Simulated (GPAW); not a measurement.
# Ca2RuO4 (Cmce): the O K absorption edge

What does one-electron theory with a core hole give for the O K edge of Ca2RuO4 (Cmce)?

Main program and level: GPAW 26.7.0; X-ray absorption from dipole matrix elements to empty bands, plane-wave PAW LDA.

Most raw output is cut from this account.

**1. Starting point**

It takes space group Cmce (No. 64, orthorhombic). Conventional cell: a = 12.610 Å, b = 5.335 Å, c = 5.338 Å, α = 90.00°, β = 90.00°, γ = 90.00°. Ru has 6 O at 1.96 to 2.09 Å nearest. Nearest to Ca lie 7 O at 2.28 to 2.67 Å. O has 2 Ru at 1.96 Å and 2 Ca at 2.37 Å nearest. O has 1 Ru at 2.09 Å and 5 Ca at 2.28 to 2.67 Å nearest. Farther neighbours and most contacts between anions are not listed.

Structure file:

```cif
data_structure
_symmetry_space_group_name_H-M 'P 1'
_symmetry_Int_Tables_number 1
_cell_length_a 6.8459
_cell_length_b 6.8459
_cell_length_c 5.3384
_cell_angle_alpha 90.000
_cell_angle_beta 90.000
_cell_angle_gamma 45.866
_cell_volume 179.57
loop_
_atom_site_label
_atom_site_type_symbol
_atom_site_fract_x
_atom_site_fract_y
_atom_site_fract_z
_atom_site_occupancy
Ru1 Ru 0.50000 0.50000 0.50000 1
Ru2 Ru 0.00000 0.00000 0.00000 1
Ca3 Ca 0.34638 0.34638 0.00000 1
Ca4 Ca 0.15362 0.15362 0.50000 1
Ca5 Ca 0.84638 0.84638 0.50000 1
Ca6 Ca 0.65362 0.65362 0.00000 1
O7 O 0.68112 0.31888 0.81870 1
O8 O 0.81888 0.18112 0.31870 1
O9 O 0.31888 0.68112 0.18130 1
O10 O 0.18112 0.81888 0.68130 1
O11 O 0.83406 0.83406 0.00000 1
O12 O 0.66594 0.66594 0.50000 1
O13 O 0.16594 0.16594 0.00000 1
O14 O 0.33406 0.33406 0.50000 1
```

**2. The field without a hole**

The ground state comes first: it tells whether the system has a gap, which decides how the excited electron is treated.

scf.py reads:

```python
import numpy as np
from ase import Atoms
from ase.parallel import parprint, paropen
from gpaw import GPAW, PW, FermiDirac, Mixer, MixerDif, setup_paths
from gpaw.test import gen
setup_paths.insert(0, '.')
gen('O', name='nch1s', xcname='LDA', corehole=(1, 0, 0), write_xml=True)
from gpaw.mpi import world
world.barrier()

atoms = Atoms('Ru2Ca4O8',
    cell=[[6.304823, -2.667566, 0],
     [6.304823, 2.667566, 0],
     [0, 0, 5.338418]],
    scaled_positions=[[0.5, 0.5, 0.5],
     [0, 0, 0],
     [0.346378, 0.346378, 0],
     [0.153622, 0.153622, 0.5],
     [0.846378, 0.846378, 0.5],
     [0.653622, 0.653622, 0],
     [0.681119, 0.318881, 0.818696],
     [0.818881, 0.181119, 0.318696],
     [0.318881, 0.681119, 0.181304],
     [0.181119, 0.818881, 0.681304],
     [0.834062, 0.834062, 0],
     [0.665938, 0.665938, 0.5],
     [0.165938, 0.165938, 0],
     [0.334062, 0.334062, 0.5]],
    pbc=True)
atoms.calc = calc = GPAW(legacy_gpaw=True, mode=PW(500, force_complex_dtype=True), xc='LDA', setups={6: 'nch1s'},
    kpts={'size': (4, 4, 4), 'gamma': True}, occupations=FermiDirac(0.05),
    charge=0, mixer=Mixer(0.1, 5, 50), maxiter=150,
    convergence={'density': 0.0001, 'eigenstates': 1e-6}, txt='scf.txt')
energy = atoms.get_potential_energy() + calc.get_reference_energy()
ef = calc.get_fermi_level()
out = dict(energy=energy, fermi=ef, forces=atoms.get_forces().tolist())
parprint(f'all-electron energy {energy:.4f} eV, Fermi level {ef:.4f} eV')
ev = np.array([[calc.get_eigenvalues(k, s) for k in range(len(calc.get_ibz_k_points()))] for s in range(calc.get_number_of_spins())])
out['homo'], out['lumo'], out['counts'] = ev[ev < ef].max(), ev[ev > ef].min(), sorted(set((ev < ef).sum((0, 2)).tolist()))
out['filled'] = (ev[:, 0] < ef).sum(1).tolist()
import json
with paropen('out.json', 'w') as f:
    json.dump(out, f)
```

The run is started by

```sh
$ OMP_NUM_THREADS=1 mpirun -n 4 gpaw python scf.py
```

Wall time 45 s (4 MPI ranks of Intel Xeon Platinum 8488C (Sapphire Rapids), shared host); peak memory 0.33 GiB.

The mesh shows no gap, so the system is treated as a metal and the core electron is put at the Fermi level (neutral cell).

**3. Reference energy of the cell**

The photon energy needs a difference of total energies, so the cell and mesh of the coming hole run are first run without a hole.

This run holds the same structure in another cell (a 6.846 → 5.335 Å, b 6.846 → 5.338 Å, c 5.338 → 6.846 Å, β 90.0 → 112.9°, γ 45.9 → 90.0°).

scf.py reads:

```python
import numpy as np
from ase import Atoms
from ase.parallel import parprint, paropen
from gpaw import GPAW, PW, FermiDirac, Mixer, MixerDif, setup_paths
from gpaw.test import gen
setup_paths.insert(0, '.')
gen('O', name='nch1s', xcname='LDA', corehole=(1, 0, 0), write_xml=True)
from gpaw.mpi import world
world.barrier()

atoms = Atoms('Ru2Ca4O8',
    cell=[[0, 5.335132, 0],
     [0, 0, 5.338418],
     [6.304823, -2.667566, 0]],
    scaled_positions=[[0.5, 0.5, 0],
     [0, 0, 0],
     [0.346378, 0, 0.692756],
     [0.153622, 0.5, 0.307244],
     [0.846378, 0.5, 0.692756],
     [0.653622, 0, 0.307244],
     [0.318881, 0.818696, 0],
     [0.181119, 0.318696, 0],
     [0.681119, 0.181304, 0],
     [0.818881, 0.681304, 0],
     [0.834062, 0, 0.668124],
     [0.665938, 0.5, 0.331876],
     [0.165938, 0, 0.331876],
     [0.334062, 0.5, 0.668124]],
    pbc=True)
atoms.calc = calc = GPAW(legacy_gpaw=True, mode=PW(500, force_complex_dtype=True), xc='LDA', setups={6: 'nch1s'},
    kpts={'size': (4, 3, 4), 'gamma': True}, occupations=FermiDirac(0.1),
    charge=0, mixer=Mixer(0.1, 5, 50), maxiter=150,
    convergence={'density': 0.0001, 'eigenstates': 1e-6}, txt='scf.txt')
energy = atoms.get_potential_energy() + calc.get_reference_energy()
ef = calc.get_fermi_level()
out = dict(energy=energy, fermi=ef, forces=atoms.get_forces().tolist())
parprint(f'all-electron energy {energy:.4f} eV, Fermi level {ef:.4f} eV')
ev = np.array([[calc.get_eigenvalues(k, s) for k in range(len(calc.get_ibz_k_points()))] for s in range(calc.get_number_of_spins())])
out['homo'], out['lumo'], out['counts'] = ev[ev < ef].max(), ev[ev > ef].min(), sorted(set((ev < ef).sum((0, 2)).tolist()))
out['filled'] = (ev[:, 0] < ef).sum(1).tolist()
import json
with paropen('out.json', 'w') as f:
    json.dump(out, f)
```

It took 41 s on 4 MPI ranks; peak memory 0.31 GiB.

Reference energy: -336442.351 eV with the cores included.

**4. Spectrum with XCH, O atom 7**

The holes are 5.3 Å apart. In GPAW the data set carries the hole's charge, so charge=0 means a charged cell and charge=-1 a neutral one. The excited electron is kept in the cell, where it fills the lowest empty states and screens the hole. After the field has converged, empty bands are computed with the density fixed and the dipole matrix elements are summed.

The absorber has 2 Ru at 1.96 Å and 2 Ca at 2.37 Å (4-fold, site symmetry m).

xas.py reads:

```python
import numpy as np
from ase import Atoms
from ase.parallel import parprint, paropen
from gpaw import GPAW, PW, FermiDirac, Mixer, MixerDif, setup_paths
from gpaw.test import gen
setup_paths.insert(0, '.')
gen('O', name='fch1s', xcname='LDA', corehole=(1, 0, 1), write_xml=True)
from gpaw.mpi import world
world.barrier()

atoms = Atoms('Ru2Ca4O8',
    cell=[[0, 5.335132, 0],
     [0, 0, 5.338418],
     [6.304823, -2.667566, 0]],
    scaled_positions=[[0.5, 0.5, 0],
     [0, 0, 0],
     [0.346378, 0, 0.692756],
     [0.153622, 0.5, 0.307244],
     [0.846378, 0.5, 0.692756],
     [0.653622, 0, 0.307244],
     [0.318881, 0.818696, 0],
     [0.181119, 0.318696, 0],
     [0.681119, 0.181304, 0],
     [0.818881, 0.681304, 0],
     [0.834062, 0, 0.668124],
     [0.665938, 0.5, 0.331876],
     [0.165938, 0, 0.331876],
     [0.334062, 0.5, 0.668124]],
    pbc=True)
atoms.calc = calc = GPAW(legacy_gpaw=True, mode=PW(500, force_complex_dtype=True), xc='LDA', setups={6: 'fch1s'},
    kpts={'size': (4, 3, 4), 'gamma': True}, occupations=FermiDirac(0.1),
    charge=-1, mixer=Mixer(0.1, 5, 50), maxiter=150,
    convergence={'density': 0.0001, 'eigenstates': 1e-6}, txt='scf.txt')
energy = atoms.get_potential_energy() + calc.get_reference_energy()
ef = calc.get_fermi_level()
out = dict(energy=energy, fermi=ef, forces=atoms.get_forces().tolist())
parprint(f'all-electron energy {energy:.4f} eV, Fermi level {ef:.4f} eV')
ev = np.array([[calc.get_eigenvalues(k, s) for k in range(len(calc.get_ibz_k_points()))] for s in range(calc.get_number_of_spins())])
out['homo'], out['lumo'], out['counts'] = ev[ev < ef].max(), ev[ev > ef].min(), sorted(set((ev < ef).sum((0, 2)).tolist()))
out['filled'] = (ev[:, 0] < ef).sum(1).tolist()

from ase.units import Ha
from gpaw.xas import dipole_matrix_elements
nb = int(calc.get_number_of_electrons() / 2) + 120
top, nb = nb, nb + 8 + nb // 12
nscf = calc.fixed_density(kpts={'size': (4, 4, 4), 'gamma': True}, nbands=nb,
    convergence={'bands': top, 'eigenstates': 5e-3}, maxiter=60, txt='nscf.txt')
cell = atoms.cell.array
ops = [cell.T @ U.T @ np.linalg.inv(cell.T) for U in nscf.wfs.kd.symmetry.op_scc]
E = np.arange(-6, 34, 0.1)
fwhm = np.interp(E, [4, 25], [0.9, 3.5])
Y, X, zero, highest = 0, 0, 1e9, 1e9
for spin in range(nscf.get_number_of_spins()):
    wfs = nscf.wfs
    mine = wfs.bd.get_slice()  # this rank's bands
    A = dipole_matrix_elements(wfs.setups[6])
    eps = np.zeros((wfs.kd.nibzkpts, nb))
    d = np.zeros((3, A.shape[1], wfs.kd.nibzkpts, nb), complex)
    for kpt in wfs.kpt_u:
        if kpt.s == spin and 6 in kpt.P_ani:
            eps[kpt.k, mine] = kpt.eps_n * Ha
            d[:, :, kpt.k, mine] = (kpt.weight * wfs.nspins / 2) ** 0.5 * np.inner(A, kpt.P_ani[6])
    world.sum(eps)
    world.sum(d)
    T = np.einsum('amkn,bmkn->abkn', d, d.conj()).real
    T = sum(np.einsum('ai,ijkn,bj->abkn', R, T, R) for R in ops) / len(ops)
    empty = eps > ef
    zero, highest = min(zero, eps[empty].min()), min(highest, eps[:, top - 1].min())
    lines = [(eps, T, empty)] if spin == 0 else lines + [(eps, T, empty)]
for eps, T, empty in lines:
    f = np.einsum('aakn->akn', T).reshape(3, -1)
    x = eps.ravel() - zero
    w = np.interp(x, E, fwhm) / 2.35482
    g = np.exp(-0.5 * ((E[:, None] - x) / w) ** 2) / (w * (2 * np.pi) ** 0.5)
    Y = Y + (f * empty.ravel()) @ g.T
    X = X + (f * ~empty.ravel()) @ g.T
out.update(E=E.round(2).tolist(), xas=Y.tolist(), xes=X.tolist(), zero=zero, valid=highest - zero, nk=len(eps), nb=nb)
for i in range(0, len(E), 10):
    parprint(f'{E[i]:7.2f}', *(f'{v:10.3e}' for v in Y[:, i]))
import json
with paropen('out.json', 'w') as f:
    json.dump(out, f)
```

The run is started by

```sh
$ OMP_NUM_THREADS=1 mpirun -n 4 gpaw python xas.py
```

Run time: 1.9 min. Hardware: 4 MPI ranks; peak memory 0.51 GiB; 7.4 min of CPU time.

The O K spectrum, O atom 7, excited-electron core hole (neutral cell) (energy from the lowest empty level; intensity scaled to a mean of 1 over the first 20 eV; polarised curves are means over the symmetry-equivalent atoms):

```csv
E (eV),isotropic,ε ∥ x,ε ∥ y,ε ∥ z
-2.0,0.00,0.00,0.00,0.00
-1.5,0.00,0.00,0.00,0.00
-1.0,0.01,0.03,0.00,0.00
-0.5,0.18,0.50,0.03,0.02
0.0,0.53,1.47,0.07,0.06
0.5,0.30,0.82,0.04,0.04
1.0,0.19,0.09,0.24,0.24
1.5,0.82,0.01,1.23,1.21
2.0,1.28,0.04,1.91,1.90
2.5,1.06,0.11,1.53,1.55
3.0,1.11,0.25,1.53,1.53
3.5,1.13,0.35,1.52,1.51
4.0,1.32,0.57,1.69,1.71
4.5,1.57,0.95,1.87,1.87
5.0,1.44,1.27,1.53,1.51
5.5,1.26,1.38,1.18,1.22
6.0,1.17,1.49,0.98,1.03
6.5,1.01,1.34,0.86,0.83
7.0,0.79,1.07,0.67,0.64
7.5,0.70,1.07,0.52,0.52
8.0,0.79,1.27,0.54,0.55
8.5,0.93,1.44,0.68,0.68
9.0,1.02,1.46,0.80,0.81
9.5,1.01,1.39,0.81,0.82
10.0,0.98,1.26,0.83,0.83
10.5,1.06,1.11,1.04,1.04
11.0,1.32,1.01,1.48,1.48
11.5,1.68,0.98,2.01,2.04
12.0,1.94,1.03,2.36,2.41
12.5,1.91,1.08,2.32,2.34
13.0,1.63,1.07,1.93,1.90
13.5,1.27,0.97,1.45,1.38
14.0,0.99,0.82,1.11,1.05
14.5,0.87,0.69,0.96,0.95
15.0,0.84,0.60,0.95,0.98
15.5,0.84,0.55,0.97,1.00
16.0,0.82,0.55,0.94,0.96
16.5,0.76,0.58,0.85,0.84
17.0,0.68,0.63,0.72,0.70
17.5,0.62,0.67,0.60,0.58
18.0,0.57,0.70,0.52,0.50
18.5,0.56,0.72,0.47,0.47
19.0,0.56,0.75,0.46,0.46
19.5,0.56,0.78,0.45,0.46
20.0,0.57,0.81,0.45,0.45
20.5,0.57,0.83,0.43,0.44
21.0,0.55,0.84,0.41,0.41
21.5,0.54,0.82,0.40,0.40
22.0,0.52,0.79,0.39,0.39
22.5,0.51,0.75,0.39,0.39
23.0,0.51,0.72,0.40,0.40
23.5,0.51,0.70,0.42,0.42
24.0,0.53,0.71,0.44,0.43
24.5,0.55,0.74,0.46,0.45
25.0,0.58,0.78,0.49,0.48
25.5,0.63,0.84,0.53,0.52
26.0,0.68,0.90,0.58,0.57
26.5,0.74,0.96,0.62,0.63
27.0,0.79,1.02,0.67,0.68
27.5,0.83,1.07,0.71,0.72
28.0,0.87,1.12,0.74,0.75
28.5,0.90,1.16,0.76,0.78
29.0,0.93,1.19,0.79,0.80
29.5,0.95,1.22,0.82,0.82
30.0,0.98,1.23,0.86,0.86
30.5,1.02,1.24,0.91,0.90
31.0,1.05,1.23,0.98,0.96
31.5,1.09,1.20,1.04,1.02
32.0,1.11,1.17,1.10,1.08
```

Main maxima below 24 eV (height): 0.1 eV (0.54), 2.0 eV (1.28), 4.5 eV (1.57), 9.1 eV (1.03) and 12.2 eV (1.96). A K edge sees empty p states; the first features are O p mixed into the empty d states of the Ru neighbours, and the broad ones above probably into the cations' higher empty bands.

The total-energy difference is 533.67 eV. One term is added: -8.83 eV, since the hole is spin-paired here and a spin-polarised one costs that much less in the free atom (computed apart). The photon energy is then 524.84 eV. The functional leaves an error in such absolute values: in the free atom LDA prices this hole 4.1 eV below PBE (computed apart), and PBE is itself good to a few eV.

**5. Spectrum with XCH, O atom 11**

The holes are 5.3 Å apart. The excited electron is kept in the cell, where it fills the lowest empty states and screens the hole. After the field has converged, empty bands are computed with the density fixed and the dipole matrix elements are summed.

The absorber has 1 Ru at 2.09 Å, 1 Ca at 2.28 Å and 4 Ca at 2.67 Å (distorted octahedral, site symmetry 2).

Edit xas.py of step 4 so:

```diff
@@ -29,3 +29,3 @@
     pbc=True)
-atoms.calc = calc = GPAW(legacy_gpaw=True, mode=PW(500, force_complex_dtype=True), xc='LDA', setups={6: 'fch1s'},
+atoms.calc = calc = GPAW(legacy_gpaw=True, mode=PW(500, force_complex_dtype=True), xc='LDA', setups={10: 'fch1s'},
     kpts={'size': (4, 3, 4), 'gamma': True}, occupations=FermiDirac(0.1),
@@ -55,3 +55,3 @@
     mine = wfs.bd.get_slice()  # this rank's bands
-    A = dipole_matrix_elements(wfs.setups[6])
+    A = dipole_matrix_elements(wfs.setups[10])
     eps = np.zeros((wfs.kd.nibzkpts, nb))
@@ -59,5 +59,5 @@
     for kpt in wfs.kpt_u:
-        if kpt.s == spin and 6 in kpt.P_ani:
+        if kpt.s == spin and 10 in kpt.P_ani:
             eps[kpt.k, mine] = kpt.eps_n * Ha
-            d[:, :, kpt.k, mine] = (kpt.weight * wfs.nspins / 2) ** 0.5 * np.inner(A, kpt.P_ani[6])
+            d[:, :, kpt.k, mine] = (kpt.weight * wfs.nspins / 2) ** 0.5 * np.inner(A, kpt.P_ani[10])
     world.sum(eps)
```

It took 1.8 min on 4 MPI ranks; peak memory 0.5 GiB; 7.2 min of CPU time.

The O K spectrum, O atom 11, excited-electron core hole (neutral cell) (energy from the lowest empty level; intensity scaled to a mean of 1 over the first 20 eV; polarised curves are means over the symmetry-equivalent atoms):

```csv
E (eV),isotropic,ε ∥ x,ε ∥ y,ε ∥ z
-2.00,0.00,0.00,0.00,0.00
-1.25,0.00,0.00,0.00,0.00
-0.50,0.02,0.01,0.03,0.03
0.25,0.09,0.10,0.08,0.09
1.00,0.66,1.81,0.10,0.06
1.75,1.25,2.89,0.40,0.47
2.50,2.09,1.49,2.45,2.34
3.25,2.67,1.50,3.27,3.23
4.00,1.10,0.53,1.43,1.35
4.75,1.42,0.97,1.60,1.68
5.50,1.12,1.73,0.77,0.86
6.25,0.71,1.26,0.43,0.43
7.00,0.82,0.95,0.77,0.73
7.75,1.10,1.27,1.02,1.01
8.50,1.20,1.28,1.15,1.17
9.25,1.08,1.15,1.04,1.06
10.00,1.03,1.32,0.89,0.88
10.75,1.08,1.67,0.79,0.77
11.50,1.10,1.81,0.73,0.75
12.25,1.01,1.56,0.72,0.74
13.00,0.79,1.06,0.66,0.65
13.75,0.59,0.64,0.57,0.56
14.50,0.50,0.46,0.52,0.53
15.25,0.51,0.45,0.53,0.54
16.00,0.56,0.50,0.59,0.58
16.75,0.62,0.50,0.68,0.68
17.50,0.71,0.45,0.85,0.85
18.25,0.86,0.39,1.09,1.08
19.00,1.02,0.38,1.34,1.33
19.75,1.12,0.39,1.49,1.49
20.50,1.12,0.42,1.46,1.47
21.25,1.03,0.50,1.30,1.30
22.00,0.93,0.62,1.09,1.08
22.75,0.85,0.75,0.92,0.90
23.50,0.79,0.82,0.79,0.77
24.25,0.73,0.84,0.68,0.68
25.00,0.69,0.83,0.61,0.62
25.75,0.68,0.84,0.59,0.60
26.50,0.71,0.88,0.63,0.63
27.25,0.79,0.97,0.71,0.70
28.00,0.90,1.10,0.80,0.80
28.75,1.02,1.27,0.89,0.89
29.50,1.12,1.44,0.96,0.96
30.25,1.16,1.54,0.97,0.98
31.00,1.12,1.51,0.92,0.93
31.75,1.00,1.36,0.82,0.83
```

Main maxima below 24 eV (height): 1.6 eV (1.29), 3.0 eV (3.11), 4.7 eV (1.43), 8.4 eV (1.20), 11.3 eV (1.10) and 20.1 eV (1.13). 

The total-energy difference is 533.38 eV. With the free-atom term of -8.83 eV for this edge, the photon energy is 524.55 eV.

**6. Site by site**

```csv
atom,surroundings,onset shift (eV),energy of the highest intensity below 16 eV
7,"2 Ru at 1.96 Å and 2 Ca at 2.37 Å (4-fold, site symmetry m)",+0.00,12.2
11,"1 Ru at 2.09 Å, 1 Ca at 2.28 Å and 4 Ca at 2.67 Å (distorted octahedral, site symmetry 2)",-0.30,3.0
```

On one energy scale, from the first site's zero:

```csv
E (eV),atom 7,atom 11
-2.0,0.00,0.00
-1.0,0.01,0.01
0.0,0.53,0.09
1.0,0.19,1.13
2.0,1.28,1.59
3.0,1.11,2.53
4.0,1.32,1.30
5.0,1.44,1.22
6.0,1.17,0.69
7.0,0.79,0.94
8.0,0.79,1.20
9.0,1.02,1.08
10.0,0.98,1.05
11.0,1.32,1.10
12.0,1.94,1.00
13.0,1.63,0.70
14.0,0.99,0.51
15.0,0.84,0.51
16.0,0.82,0.58
17.0,0.68,0.69
18.0,0.57,0.87
19.0,0.56,1.07
20.0,0.57,1.13
21.0,0.55,1.02
22.0,0.52,0.90
23.0,0.51,0.81
24.0,0.53,0.73
25.0,0.58,0.68
26.0,0.68,0.70
27.0,0.79,0.80
28.0,0.87,0.95
29.0,0.93,1.09
30.0,0.98,1.16
31.0,1.05,1.08
32.0,1.11,0.90
```

**7. Outcome**

```yaml
absorber_and_edge: O K, atom 7 of the ground-state input (counted from 1)
surroundings: 2 Ru at 1.96 Å and 2 Ca at 2.37 Å (4-fold, site symmetry m)
highest_intensity_below_16_ev: 12.2 eV above the zero, height 1.96
photon_energy_of_the_zero_with_the_added_terms: 524.8 eV (raw 533.7 eV; LDA puts this hole about 4 eV below PBE, itself good to a few eV)
```

**Reading.** The O K edge of atom 7, with 2 Ru at 1.96 Å and 2 Ca at 2.37 Å (4-fold, site symmetry m), has its highest intensity of the first 16 eV at 12.2 eV above the zero, near 537 eV in photon energy (LDA puts this hole about 4 eV below PBE, itself good to a few eV), 2.0 times the mean level of the first 20 eV (Gaussian full width 0.9 eV up to 4 eV, rising linearly to 3.5 eV at 25 eV). The O K spectra of the 2 sites differ in shape by up to 47 % r.m.s. after the best shift, and their zeros spread over 0.30 eV. At the O K edge of atom 7 polarisation matters most near 2.0 eV, where the curves differ by 1.9 on this scale. 1 further run of this session is left out of this account as redundant. The unit cell's mesh shows no gap over 0.35 eV. That is right for a metallic compound; for a small-gap or correlated insulator it would be the fault of the functional or of the assumed magnetic order, and the hole would be screened too well. The holes are only 5.3 Å apart, so the shape is probably not converged with cell size; no larger cell was run here. The mesh is coarse (0.32 Å⁻¹ between points), so small maxima may be mesh ripples. Lifetime broadening is put in by hand, and intensities beyond about 20 eV depend on it and on the partial waves; weight that the partial waves miss at high energy is lost. The structure is a computed Materials Project entry and may be a hypothetical form.

[Logs are printed without paths, hosts, clocks, repeated set-up lines and the standing remarks that a program may print on its own settings, such as how far it seeks lower states.]

[Hosts, paths, dates, database ids (printed as entryN), source tags and the programs' standing remarks are cut or masked in the printed files.]

[Lists of maxima count a maximum above −3 eV only where it reaches 4 % of the highest in the window and stands out from its surroundings by 2 % of it (1.5 % where it reaches 55 %); shoulders and weaker maxima are passed over, and of the rest the first, up to two pre-edge ones and the few strongest are named.]
